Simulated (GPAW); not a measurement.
# Cost against accuracy in the optics of CdS (Greenockite)

Settings are changed, step by step, from a base run on CdS (Greenockite). The cell comes from an older database entry, whose edges can differ from later determinations, mostly by under a per cent.

Main program and level: GPAW 26.7.0; DFT, PBE, plane-wave PAW (GPAW data sets), scalar-relativistic, RPA, optical limit.

The database entry behind the starting cell differs from later determinations by our own check (about 0.35 % long), so it need not match the best structure at ambient conditions.

## 1. Set-up

Symmetry: P6_3mc, No. 186, hexagonal system. The conventional cell has a = 4.150 Å, b = 4.150 Å, c = 6.737 Å, α = 90.00°, β = 90.00°, γ = 120.00°. Nearest to Cd lie 4 S at 2.53 to 2.54 Å. Nearest to S lie 4 Cd at 2.53 to 2.54 Å. Farther neighbours and most contacts between anions are not listed.

## 2. Ground state

The self-consistent density comes first; it also tells whether there is a gap, which decides the occupations and the need for a Drude term.

This step: DFT, PBE, plane-wave PAW (GPAW data sets), scalar-relativistic, ground state (GPAW 26.7.0).

Contents of gs.py:

```python
from ase import Atoms
from ase.dft.bandgap import bandgap
from gpaw import GPAW, PW, FermiDirac

atoms = Atoms(['Cd', 'Cd', 'S', 'S'],
              cell=[[4.149999999997, 0.000000000000, 0.000000000000],
                    [-2.074999999998, 3.594005425703, 0.000000000000],
                    [0.000000000000, 0.000000000000, 6.737000000000]],
              scaled_positions=[[0.666666666667, 0.333333333333, 0.500000000000],
                                [0.333333333333, 0.666666666667, 0.000000000000],
                                [0.666666666667, 0.333333333333, 0.875000000000],
                                [0.333333333333, 0.666666666667, 0.375000000000]],
              pbc=[True, True, True])
atoms.calc = GPAW(mode=PW(500), xc='PBE', kpts={'size': (6, 6, 4), 'gamma': True},
                  occupations=FermiDirac(0.05), maxiter=150, txt='gs.txt')
print('energy (eV)', atoms.get_potential_energy())
print('Fermi level (eV)', atoms.calc.get_fermi_level())
print('valence electrons', atoms.calc.get_number_of_electrons())
print('gap (eV)', bandgap(atoms.calc, output=None)[0])
print('direct gap (eV)', bandgap(atoms.calc, direct=True, output=None)[0])
atoms.calc.write('gs.gpw')
```

Launch:

```console
OMP_NUM_THREADS=1 python gs.py
```

Numbers of over 12 decimals in the logs are rounded to 6 here.

The log of the run:

```text
__  _  _
 | _ |_)|_||  |
 |__||  | ||/\| - 26.7.0

Versions:
  Python: 3.12.14
  ASE:    3.29.0
  Numpy:  2.5.5
  Scipy:  1.18.1
  Libxc:  7.0.0

Input parameters:
  mode=PW(ecut=500.0),
  kpts=MonkhorstPack(size=(6, 6, 4), gamma=True),
  maxiter=150,
  occupations=Occupations(name='fermi-dirac', width=0.05, fixmagmom=False),
  xc=XC(name='PBE')

Diagonalizing LCAO Hamiltonian
Converting LCAO to pw mode

            S

[...]
|         10 |        -3.654 |     2.000 |
|         11 |        -3.319 |     2.000 |
[...]
|         24 |        10.994 |     0.000 |
|         25 |        11.130 |     0.000 |

Gap: 1.178 eV
Transition (v -> c):
  (s=0, k=0, n=17, [0.00, 0.00, 0.00]) -> (s=0, k=0, n=18, [0.00, 0.00, 0.00])
No difference between direct/indirect transitions

--- standard output ---
energy (eV) -12.654909
Fermi level (eV) 4.080543
valence electrons 36.0
gap (eV) 1.178088
direct gap (eV) 1.178088
[key lines of the parts left out:]
Converged in 9 steps
Free energy:     -12.654909
dipole moment: (-0.000014, -0.000014, -18.973195)  # |e|*Ang
```

It took 30 s on 1 thread of Arm Neoverse V1, shared host; peak memory 0.19 GiB.

Read-outs, printed or worked out from the files:

```
energy                 : -12.65 eV
Fermi energy           : 4.081 eV
gap on the k-mesh      : 1.178 eV
direct gap on the mesh : 1.178 eV
electrons              : 36
```

There is a gap, 1.18 eV on this mesh (points off the mesh can give less), so no carriers' term is needed.

## 3. Bands for the response

The response needs many more empty bands than the density does.

This step: DFT, PBE, plane-wave PAW (GPAW data sets), scalar-relativistic, bands at fixed density (GPAW 26.7.0).

Contents of nscf.py:

```python
from ase.dft.bandgap import bandgap
from gpaw import GPAW, FermiDirac

calc = GPAW('gs.gpw').fixed_density(kpts={'size': (9, 9, 5), 'gamma': True}, nbands=72, convergence={'bands': 66},
                                    occupations=FermiDirac(0.001), txt='nscf.txt')
print('gap (eV)', bandgap(calc, output=None)[0])
print('direct gap (eV)', bandgap(calc, direct=True, output=None)[0])
print('top band over the Fermi level (eV)', min(calc.get_eigenvalues(kpt=k)[65] for k in range(len(calc.get_ibz_k_points()))) - calc.get_fermi_level())
calc.write('full.gpw', mode='all')
```

Launch:

```console
OMP_NUM_THREADS=1 python nscf.py
```

The log of the run:

```text
Diagonalizing LCAO Hamiltonian
Converting LCAO to pw mode
convergence criteria:
- Maximum integral of absolute [eigenst]ate change: 4e-08 eV^2 / valence electron
maximum number of iterations: 150

SCF iterations
|iter     |      energy | eigst |  dens |
|iter:   1||             | +3.58 |       |
|iter:   2||             | +2.34 |       |
|iter:   3||             | +1.31 |       |
[...]
|iter:  23||             | -6.81 |       |
|iter:  24||             | -7.16 |       |
|iter:  25||             | -7.47c|       |
SCF steps: 25
  __  _  _
 | _ |_)|_||  |
 |__||  | ||/\| - 26.7.0

Versions:
  Python: 3.12.14
  ASE:    3.29.0
  Numpy:  2.5.5
  Scipy:  1.18.1
  Libxc:  7.0.0

Input parameters:
  mode=PW(ecut=500.0),
  convergence={'bands': 66},
  gpts=array([24, 24, 35]),
  kpts=MonkhorstPack(size=(9, 9, 5), gamma=True),
  maxiter=150,
  nbands=72,
  occupations=Occupations(name='fermi-dirac', width=0.001, fixmagmom=False),
  parallel={},
  xc=XC(name='PBE')

--- standard output ---
gap (eV) 1.178088
direct gap (eV) 1.178088
top band over the Fermi level (eV) 30.036438
```

The job ended after 7.2 min (1 thread; peak memory 0.35 GiB).

## 4. Dielectric function, RPA

Transitions between filled and empty bands, summed over the zone, give the optical response, so mesh, band count and broadening shape it.

The induced potential is part of this response.

This step: DFT, PBE, plane-wave PAW (GPAW data sets), scalar-relativistic, RPA, optical limit (GPAW 26.7.0).

Contents of df.py:

```python
from gpaw.response.df import DielectricFunction

df = DielectricFunction('full.gpw', frequencies={'type': 'nonlinear', 'domega0': 0.03, 'omega2': 8},
                        ecut=60,
                        eta=0.1,
                        nbands=66,
                        txt='df.txt')
for direction in ['x', 'z']:
    df.get_dielectric_function(xc='RPA', direction=direction, filename=f'df_{direction}.csv')
```

Launch:

```console
OMP_NUM_THREADS=1 python df.py
```

The log of the run:

```text
Using integrator: PointIntegrator
NonLinearFrequencyDescriptor(from 0.000 to 46.548 eV, 456 points)
Nonperiodic BCs:  [False False False]
Using integrator: PointIntegrator
NonLinearFrequencyDescriptor(from 0.000 to 46.548 eV, 456 points)
Nonperiodic BCs:  [False False False]

Calculating chi0 body with:
    Ground state adapter containing:
    Number of spins: 1
    Number of kpoints: 405
    Number of irreducible kpoints: 50
    Number of completely occupied states: 18
    Number of partially occupied states: 18

    Linear response parametrization:
    q_c: [0.0, 0.0, 0.0]
[...]
Calculating chi0 optical extensions with:
    Ground state adapter containing:
    Number of spins: 1
    Number of kpoints: 405
    Number of irreducible kpoints: 50
    Number of completely occupied states: 18
    Number of partially occupied states: 18

    Linear response parametrization:
    Number of frequency points: 456
    Planewave cutoff: 60.0
    Number of bands: 66
    Number of planewaves: 111
    Broadening (eta): 0.1
Integrating chi0 head and wings.

Symmetries of q_c:
    Direct symmetries (Uq -> q): 6
    Indirect symmetries (TUq -> q): 6
In total 12 allowed symmetries.

50 groups of equivalent kpoints. 87.654321% reduction.

Integral kind: spectral function wings
```

Elapsed: 43 s, on 1 thread; peak memory 0.51 GiB.

Read-outs, printed or worked out from the files:

```
electronic dielectric constant ε∞, mean over x, y and z (by symmetry where fewer were run) : 5.798
```

The Im ε has structure finer than the step of the table below, so its rows give means over 0.5 eV, whole bins alone (the curve runs from 0 to 21.9 eV). Peaks (eV: height): E ∥ x 1.91: 2.92, 3.38: 4.05, 4.16: 6.78, 5.17: 6.41, 5.66: 5.95, 6.49: 5.56, 7.91: 5.67; E ∥ z 1.21: 2.06, 1.99: 3.84, 3.22: 3.54, 4.07: 6.46, 4.65: 9.97, 6.87: 6.05, 8.03: 6.43.

Sum at mesh points, not converged in k; values under the direct gap are tails of Lorentzian lines. The Im ε by photon energy; means over each step:

| photon energy (eV) | E ∥ x | E ∥ z |
| --- | --- | --- |
| 0.5 | 0.0699 | 0.0660 |
| 1.0 | 0.841 | 0.735 |
| 1.5 | 0.616 | 0.745 |
| 2.0 | 1.64 | 2.01 |
| 2.5 | 1.80 | 1.45 |
| 3.0 | 1.95 | 2.29 |
| 3.5 | 3.00 | 2.43 |
| 4.0 | 4.82 | 4.10 |
| 4.5 | 4.98 | 7.05 |
| 5.0 | 5.90 | 6.88 |
| 5.5 | 4.76 | 4.37 |
| 6.0 | 4.36 | 4.14 |
| 6.5 | 5.45 | 4.47 |
| 7.0 | 4.66 | 5.44 |
| 7.5 | 4.37 | 3.95 |
| 8.0 | 5.18 | 5.73 |
| 8.5 | 3.71 | 3.75 |
| 9.0 | 2.84 | 2.78 |
| 9.5 | 2.27 | 2.09 |
| 10.0 | 2.11 | 2.05 |
| 10.5 | 1.54 | 1.77 |
| 11.0 | 1.59 | 1.54 |
| 11.5 | 1.47 | 1.40 |
| 12.0 | 1.18 | 0.967 |
| 12.5 | 1.07 | 1.01 |
| 13.0 | 0.946 | 0.988 |
| 13.5 | 0.802 | 0.830 |
| 14.0 | 0.893 | 1.04 |
| 14.5 | 0.878 | 1.07 |
| 15.0 | 0.734 | 0.763 |
| 15.5 | 0.586 | 0.650 |
| 16.0 | 0.584 | 0.585 |
| 16.5 | 0.587 | 0.513 |
| 17.0 | 0.522 | 0.472 |
| 17.5 | 0.513 | 0.459 |
| 18.0 | 0.503 | 0.433 |
| 18.5 | 0.462 | 0.414 |
| 19.0 | 0.481 | 0.467 |
| 19.5 | 0.477 | 0.503 |
| 20.0 | 0.422 | 0.425 |
| 20.5 | 0.411 | 0.417 |
| 21.0 | 0.409 | 0.420 |
| 21.5 | 0.388 | 0.334 |

## 5. ALDA kernel

ALDA on top of RPA lets exchange and correlation respond too.

This step: DFT, PBE, plane-wave PAW (GPAW data sets), scalar-relativistic, linear-response TDDFT with the ALDA kernel, optical limit (GPAW 26.7.0).

df.py, as its differences from that of step 4:

```diff
@@ -8,2 +8,2 @@
 for direction in ['x', 'z']:
-    df.get_dielectric_function(xc='RPA', direction=direction, filename=f'df_{direction}.csv')
+    df.get_dielectric_function(xc='ALDA', direction=direction, filename=f'df_{direction}.csv')
```

Launch:

```console
OMP_NUM_THREADS=1 python df.py
```

The log of the run:

```text
Using integrator: PointIntegrator
NonLinearFrequencyDescriptor(from 0.000 to 46.548 eV, 456 points)
Nonperiodic BCs:  [False False False]
Using integrator: PointIntegrator
NonLinearFrequencyDescriptor(from 0.000 to 46.548 eV, 456 points)
Nonperiodic BCs:  [False False False]

Calculating chi0 body with:
    Ground state adapter containing:
    Number of spins: 1
    Number of kpoints: 405
    Number of irreducible kpoints: 50
    Number of completely occupied states: 18
    Number of partially occupied states: 18

    Linear response parametrization:
    q_c: [0.0, 0.0, 0.0]
[...]
Calculating chi0 optical extensions with:
    Ground state adapter containing:
    Number of spins: 1
    Number of kpoints: 405
    Number of irreducible kpoints: 50
    Number of completely occupied states: 18
    Number of partially occupied states: 18

    Linear response parametrization:
    Number of frequency points: 456
    Planewave cutoff: 60.0
    Number of bands: 66
    Number of planewaves: 111
    Broadening (eta): 0.1
Integrating chi0 head and wings.

Symmetries of q_c:
    Direct symmetries (Uq -> q): 6
    Indirect symmetries (TUq -> q): 6
In total 12 allowed symmetries.

50 groups of equivalent kpoints. 87.654321% reduction.

Integral kind: spectral function wings
```

Wall time 68 s (1 thread); peak memory 1.2 GiB.

This step gave:

* electronic dielectric constant ε∞, mean over x, y and z (by symmetry where fewer were run): 6.066

The Im ε, E ∥ x has structure finer than the step of the table below, so its rows give means over 1 eV, whole bins alone (the curve runs from 0 to 21.9 eV). Peaks (eV: height): base run 1.9: 2.92, 3.4: 4.05, 4.2: 6.78, 5.2: 6.41, 5.7: 5.95, 6.5: 5.56, 7.9: 5.67; ALDA kernel 1.9: 3.12, 3.4: 4.49, 4.1: 7.53, 5.2: 6.57, 5.6: 6.16, 6.5: 5.79, 7.9: 5.93.

The runs together, line E ∥ x. The Im ε, E ∥ x by photon energy; means over each step:

| photon energy (eV) | base run | ALDA kernel |
| --- | --- | --- |
| 1 | 0.617 | 0.642 |
| 2 | 1.42 | 1.53 |
| 3 | 2.31 | 2.57 |
| 4 | 4.27 | 4.78 |
| 5 | 5.23 | 5.52 |
| 6 | 4.85 | 5.03 |
| 7 | 4.79 | 4.95 |
| 8 | 4.72 | 4.83 |
| 9 | 2.86 | 2.85 |
| 10 | 1.98 | 2.01 |
| 11 | 1.54 | 1.61 |
| 12 | 1.20 | 1.18 |
| 13 | 0.942 | 0.947 |
| 14 | 0.871 | 0.899 |
| 15 | 0.735 | 0.731 |
| 16 | 0.579 | 0.585 |
| 17 | 0.531 | 0.527 |
| 18 | 0.496 | 0.492 |
| 19 | 0.480 | 0.479 |
| 20 | 0.431 | 0.441 |
| 21 | 0.408 | 0.411 |

ε∞ goes from 5.80 to 6.07, at about the same cost with the bands' step included (this step alone took 68 s, against 43 s).

## 6. Summary of results

- electronic dielectric constant ε∞, mean over x, y and z (by symmetry where fewer were run) (RPA): 5.80

**Reading.** ε∞ moves in “ALDA kernel” (+5 %). On the mesh the gap is 1.18 eV and the least direct gap 1.18 eV. In the base spectrum excitons and phonon-assisted transitions are missing; PBE gaps are as a rule too small, which pulls the onset down and ε∞ up. In this version of GPAW the matrix elements of the optical limit are incomplete, which can lower ε − 1 by up to a tenth where first-row anions or d states rule, and shift it by more in d metals. In the base run the sum runs over mesh points 0.19 Å⁻¹ apart with no interpolation, so peaks are partly noise of the mesh; over so small a direct gap single mesh points weigh heavily, so ε∞, n and their changes from run to run can be far off.

[Machine, clock and banner lines and Python warnings are left out of the logs.]

[Logs are printed without paths, hosts, clocks, repeated set-up lines and the standing remarks that a program may print on its own settings, such as how far it seeks lower states.]

[Hosts, paths, dates, database ids (printed as entryN), source tags and the programs' standing remarks are cut or masked in the printed files.]
